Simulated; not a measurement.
# From HSE06 to G0W0: CaZrS3 (Pnma)

Wanted: the gap of CaZrS3 (Pnma) with a many-body correction, and the time that it takes.

Method: HSE06, then G0W0 on it, plane waves, PAW, in the unnamed code.

## Step 1: The starting structure

It takes space group Pnma (No. 62, orthorhombic). Conventional cell: a = 7.082 Å, b = 9.662 Å, c = 6.588 Å, α = 90.00°, β = 90.00°, γ = 90.00°. Nearest to Ca lie 8 S at 2.83 to 3.42 Å. Zr has 6 S at 2.56 to 2.58 Å nearest. Nearest to S lie 2 Zr at 2.56 to 2.58 Å and 3 Ca at 2.87 to 3.42 Å. Nearest to S lie 2 Zr at 2.56 Å and 2 Ca at 2.83 to 2.84 Å. Farther neighbours and most contacts between anions are not listed.

The cell and positions are those that the Materials Project relaxed with its own functionals (PBE, PBE+U or r2SCAN), kept fixed. The default PAW set here is soft_2. Its files were made with PBE.

## Step 2: The starting point: HSE06

HSE06 mixes in a quarter of exact exchange at short range.

This step: DFT, HSE06, plane waves, PAW.

Input file input.yaml:

```yaml
crystal:
  lattice:
    - [7.082334, 0.0, 0.0]
    - [0.0, 9.662054, 0.0]
    - [0.0, 0.0, 6.5877]
  atoms:
    - { symbol: Ca, position: [0.09278, 0.25, 0.033387] }
    - { symbol: Ca, position: [0.40722, 0.75, 0.533387] }
    - { symbol: Ca, position: [0.59278, 0.25, 0.466613] }
    - { symbol: Ca, position: [0.90722, 0.75, 0.966613] }
    - { symbol: Zr, position: [0.0, 0.0, 0.5] }
    - { symbol: Zr, position: [0.5, 0.0, 0.0] }
    - { symbol: Zr, position: [0.5, 0.5, 0.0] }
    - { symbol: Zr, position: [0.0, 0.5, 0.5] }
    - { symbol: S, position: [0.190566, 0.56411, 0.816615] }
    - { symbol: S, position: [0.309434, 0.43589, 0.316615] }
    - { symbol: S, position: [0.690566, 0.93589, 0.683385] }
    - { symbol: S, position: [0.809434, 0.06411, 0.183385] }
    - { symbol: S, position: [0.809434, 0.43589, 0.183385] }
    - { symbol: S, position: [0.690566, 0.56411, 0.683385] }
    - { symbol: S, position: [0.309434, 0.06411, 0.316615] }
    - { symbol: S, position: [0.190566, 0.93589, 0.816615] }
    - { symbol: S, position: [0.965508, 0.25, 0.625417] }
    - { symbol: S, position: [0.534492, 0.75, 0.125417] }
    - { symbol: S, position: [0.465508, 0.25, 0.874583] }
    - { symbol: S, position: [0.034492, 0.75, 0.374583] }
kpoints:
  mp_grid: { grid: [2, 2, 2] }
  band_path:
    path:
      - [0.0, 0.0, 0.0]
      - [0.5, 0.0, 0.0]
      - [0.5, 0.5, 0.0]
      - [0.0, 0.5, 0.0]
      - [0.0, 0.0, 0.5]
      - [0.5, 0.0, 0.5]
      - [0.5, 0.5, 0.5]
      - [0.0, 0.5, 0.5]
    npoints: 1
hamiltonian:
  xc: hse06
scf:
  occupations: { method: fixed }
  n_extra_bands: 10
output:
  eigenvalues: true
```

The run is started by

```bash
> dft run input.yaml --threads 24 --pin off --max-ram 82944MiB --backend cuda --events-out ev --progress --plain --runs-dir out --devices 1 --max-vram 78GiB
```

Numbers of over 12 decimals in the logs are rounded to 6 here.

The program printed:

```text
scf.n_extra_bands = 10 over 80 filled bands (N_el = 160.0): the run solves 90 bands
GPUs: using 1 of 1 available (devices: 1).
Engine: dft, aarch64-unknown-linux-gnu
Pseudopotentials: kind: paw
Pseudopotential: Ca, paw, valence charge 10, recommended cutoff 420 eV (normal), Ca.paw
Pseudopotential: Zr, paw, valence charge 12, recommended cutoff 420 eV (normal), Zr.paw
Pseudopotential: S, paw, valence charge 6, recommended cutoff 420 eV (normal), S.paw
Functional definition: HSE06
  parameter a = 0.25
  parameter omega = 0.11/bohr
  exchange = pbe_x - a*pbe_x_sr(omega) + a*exact_x_sr(omega)
  correlation = pbe_c
davidson cushion auto → on  (no smearing: the cushion is to keep the highest requested band from converging to the state above it; pin scf.eigensolver.cushion to override)
[...]
Crystal: 20 atoms, lattice volume = 450.796 Å³
Basis set: ecut = 420 eV, 8793 PW (Γ)
Bands: 90, of which v1, the nominal top of the filled ones, is band 80 counted from 1 (79 counted from 0)
Symmetry: 8 space group operations
Space group: Pnma (ITA 62), of the structure as read, at distance tolerance 7.7e-5 Å
k-points: 8
Non-local potential: Ca, projectors of the file, l = 0: 3, l = 1: 2, l = 2: 2
Non-local potential: Zr, projectors of the file, l = 0: 3, l = 1: 2, l = 2: 2, l = 3: 2
Non-local potential: S, projectors of the file, l = 0: 2, l = 1: 2, l = 2: 2
PAW form: soft (Blöchl's): semilocal exchange-correlation on the pseudo side does not see the compensation charge
PAW frozen core: Ca, regenerated for the run's functional, and the local potential with it (the file was generated under x = pbe(κ = 0.804, μ = 0.219515), c = pbe(β = 0.066725))
PAW frozen core: Zr, regenerated for the run's functional, and the local potential with it (the file was generated under x = pbe(κ = 0.804, μ = 0.219515), c = pbe(β = 0.066725))
PAW frozen core: S, regenerated for the run's functional, and the local potential with it (the file was generated under x = pbe(κ = 0.804, μ = 0.219515), c = pbe(β = 0.066725))
PAW one-centre angular grid: Ca, 110 points (default); XC on 64 Gauss nodes
PAW one-centre angular grid: Zr, 590 points (default); XC on 64 Gauss nodes
PAW one-centre angular grid: S, 110 points (default); XC on 64 Gauss nodes
Initial density: superposition of atomic densities (neutral atoms: chi_scale 0, normalization atom), corrected by the library's trained network
Initial wavefunctions: pseudopotential atomic-orbital guess
[...]
Functional: x = pbe(κ = 0.804, μ = 0.219515), c = pbe(β = 0.066725), warm-up for x = pbe(κ = 0.804, μ = 0.219515) + 0.25 (exact − pbe) at short range (hse, ω = 0.207870 Å⁻¹), c = pbe(β = 0.066725); HSE06 as pw.x's `hse` composes it (authors' and Libxc's form: `xc: wpbeh`)
SCF iter   1: F=—  HF=-34862.711209 eV  |F-HF|=—  |Δ(HF+E_count)|=         —  Δρ=1.51e-3  dr2=7.81e-3  ethr=1.77e-3  ⟨swp⟩=8.0  Hψ=3614  notcnv=0
preconditioner: auto → none  [insulator: Δε(μ)=1.200 eV  Ē_g=6.592 eV  n_scr=94 (ndim 8)  ℏωp=17.1 eV  f_vac=0.000]
SCF iter   2: F=—  HF=-34862.721185 eV  |F-HF|=—  |Δ(HF+E_count)|=   9.98e-3  Δρ=6.66e-4  dr2=1.51e-3  ethr=4.88e-6  ⟨swp⟩=5.5  Hψ=2838  notcnv=0
[...]
SCF iter   4: F=-34862.722217 eV  HF=-34862.722183 eV  |F-HF|=3.31e-5  |Δ(HF+E_count)|=   1.14e-4  Δρ=1.22e-4  dr2=6.39e-5  ethr=3.97e-8  ⟨swp⟩=3.6  Hψ=3605  notcnv=0
SCF 1 stopped early in 4 iterations: F = -34862.722217 eV  dr2 = 6.39e-5
  greatest PAW one-centre occupation: 0.995 electrons in one spin orbital (limit 2), on the Ca atom at site 2 (counted from 0), in its partial waves of l = 0
[...]
Exchange kernel: α = 0.2500, screened, ω = 0.2079 Å⁻¹, Wigner–Seitz truncation, v(0) = 1022.5349 eV·Å³, q-mesh 2×2×2, nearest image of the exchange supercell L = 13.18 Å, pair-density grid 36×48×36, without the augmentation charges, whose exchange is taken in its separable form by FFT convolution over the k-point mesh (sized by the pseudopotential files, 48×72×45 at the most), smooth part of the exact exchange by density-matrix convolution in up to 6.87 GiB of GPU memory as planned if the GPU has room (build and FFT work areas not counted)
[...]
hybrid outer 1: dexx = +9.943e-2 eV, tail = 1.41e-4 eV
[...]
SCF 3 converged in 5 iterations: F = -34883.455363 eV  dr2 = 1.23e-8
[...]
hybrid outer 2: dexx = +8.560e-6 eV, tail = 5.45e-8 eV, Δε = 2.10e-3 eV (about 4.66e-5 eV left of the loop's levels)
[...]
NSCF: frozen V_eff on 8 k-points
hybrid SCF converged: 2 outer / 12 inner (+4 warm-up), last move |dexx| = 8.56e-6 eV, tail = 5.45e-8 eV
Stability not checked: this state was not tested for a lower state beside it, because the functional holds exact exchange (a hybrid, or Hartree-Fock), whose exchange loop this test does not read (fock_operator; see scf.lower_state_search)
Free energy (F): -34883.455364 eV
Frozen-core exchange: fock
Harris-Foulkes:  -34883.455364 eV  (|F-HF|=3.72e-9)
Internal energy: -34883.455364 eV  (E = F + TS)
E sigma→0 (E₀):  -34883.455364 eV
Fermi energy:    6.426521 eV
--- Per-component energies (eV) ---
  E_band       = -1440.300972
  E_kinetic    = 3720.027125
  E_local      = -7654.156551  (includes V_loc(G=0)·N_el)
  E_nonlocal   = 893.654199
  E_hartree    = 2494.696804
  E_xc         = -1900.480968
  E_vxc        = -2003.122089  (∫ρ·V_xc dr)
  E_exx        = -376.462029  (= α·E_x^exact, valence–valence)
  E_paw        = -22559.492808  (= ΣΔE_a)
  E_vpaw       = -633.174453  (= ΣTr[D̂ρ^β])
  E_aug_tail   = 0.000086  (compensation charges beyond the density's cutoff)
  E_ewald      = -9497.935742
  E_core_change = -3.305480  (= ΣΔE_core)
  E_smearing   = -0.000000  (= −TS)
  E_closure    = -0.000000  (closes the sum)
  Σ components = -34883.455364   (vs F -34883.455364, Δ=7.28e-12)
--- Band table (eV; the first three rows and the last of 8) ---
  k-point 0: bands = ["-46.1170", "-46.1168", "-46.1164", "-46.1162", "-36.4140", "-36.4139", "-36.4131", "-36.4129", "-22.7631", "-22.7614", "-22.7468", "-22.7457", "-22.7424", "-22.7397", "-22.7311", "-22.7217", "-22.7206", "-22.7083", "-22.7076", "-22.7028", "-15.9852", "-15.9820", "-15.9808", "-15.9741", "-15.9717", "-15.9655", "-15.9649", "-15.9647", "-15.9608", "-15.9607", "-15.9369", "-15.9361", "-7.2048", "-6 [...]
  k-point 1: bands = ["-46.1167", "-46.1167", "-46.1164", "-46.1164", "-36.4138", "-36.4138", "-36.4131", "-36.4131", "-22.7540", "-22.7540", "-22.7524", "-22.7524", "-22.7398", "-22.7398", "-22.7249", "-22.7249", "-22.7166", "-22.7166", "-22.7075", "-22.7075", "-15.9801", "-15.9801", "-15.9743", "-15.9743", "-15.9704", "-15.9704", "-15.9675", "-15.9675", "-15.9565", "-15.9565", "-15.9439", "-15.9439", "-6.7177", "-6 [...]
  k-point 2: bands = ["-46.1169", "-46.1169", "-46.1163", "-46.1163", "-36.4140", "-36.4140", "-36.4130", "-36.4130", "-22.7621", "-22.7621", "-22.7462", "-22.7462", "-22.7354", "-22.7354", "-22.7297", "-22.7297", "-22.7164", "-22.7164", "-22.7058", "-22.7058", "-15.9814", "-15.9814", "-15.9785", "-15.9785", "-15.9700", "-15.9700", "-15.9645", "-15.9645", "-15.9608", "-15.9608", "-15.9365", "-15.9365", "-6.9597", "-6 [...]
  k-point 7: bands = ["-46.1166", "-46.1166", "-46.1166", "-46.1166", "-36.4135", "-36.4135", "-36.4135", "-36.4135", "-22.7570", "-22.7570", "-22.7570", "-22.7570", "-22.7297", "-22.7297", "-22.7297", "-22.7297", "-22.7109", "-22.7109", "-22.7109", "-22.7109", "-15.9794", "-15.9794", "-15.9794", "-15.9794", "-15.9734", "-15.9734", "-15.9734", "-15.9734", "-15.9438", "-15.9438", "-15.9438", "-15.9438", "-6.4452", "-6 [...]
```

It took 11 s on 1 × NVIDIA GB200 (shared by 2 runs) with 24 threads of Arm Neoverse V2, shared host; peak memory 2.1 GiB; 93 s of CPU time.

In the SCF lines HF is the Harris–Foulkes energy and dr2 the Hartree energy of the density residual, in eV; the loop may stop once dr2 is under the threshold and the program's other checks hold. Hψ counts applications of the Hamiltonian.

This step gave:

```
gap                     : 2.016 eV
valence top at          : Γ
conduction bottom at    : Γ
least direct gap        : 2.016 eV
exact-exchange fraction : 0.25
```

Over mesh and listed points the gap is 2.016 eV, direct, at k = Γ.

[end of part 1 of 2]

[Paths, hosts, dates, memory and timing lines, banners, echoed tables and standing remarks are left out of the program output.]

[Logs are printed without paths, hosts, clocks, repeated set-up lines and the standing remarks that a program may print on its own settings, such as how far it seeks lower states.]

[Runs of the session that timed out or met a known fault of the program may be left out.]

[Cells called generated may have been cut or substituted from an entry of the Crystallography Open Database or the Materials Project.]

[Hosts, paths, dates, database ids (printed as entryN), source tags and the programs' standing remarks are cut or masked in the printed files.]

[Where an RPA ε∞ is given, it is that of the G0W0 mesh and is not shown converged in it. Names of k-points follow the symmetry that the program found, which can be lower than the space group named. Band edges on a path are those of the sampled points; other points can move an edge, and change direct to indirect where valleys lie close.]

[Hybrid gaps are those of their k-mesh and are not shown converged in it.]
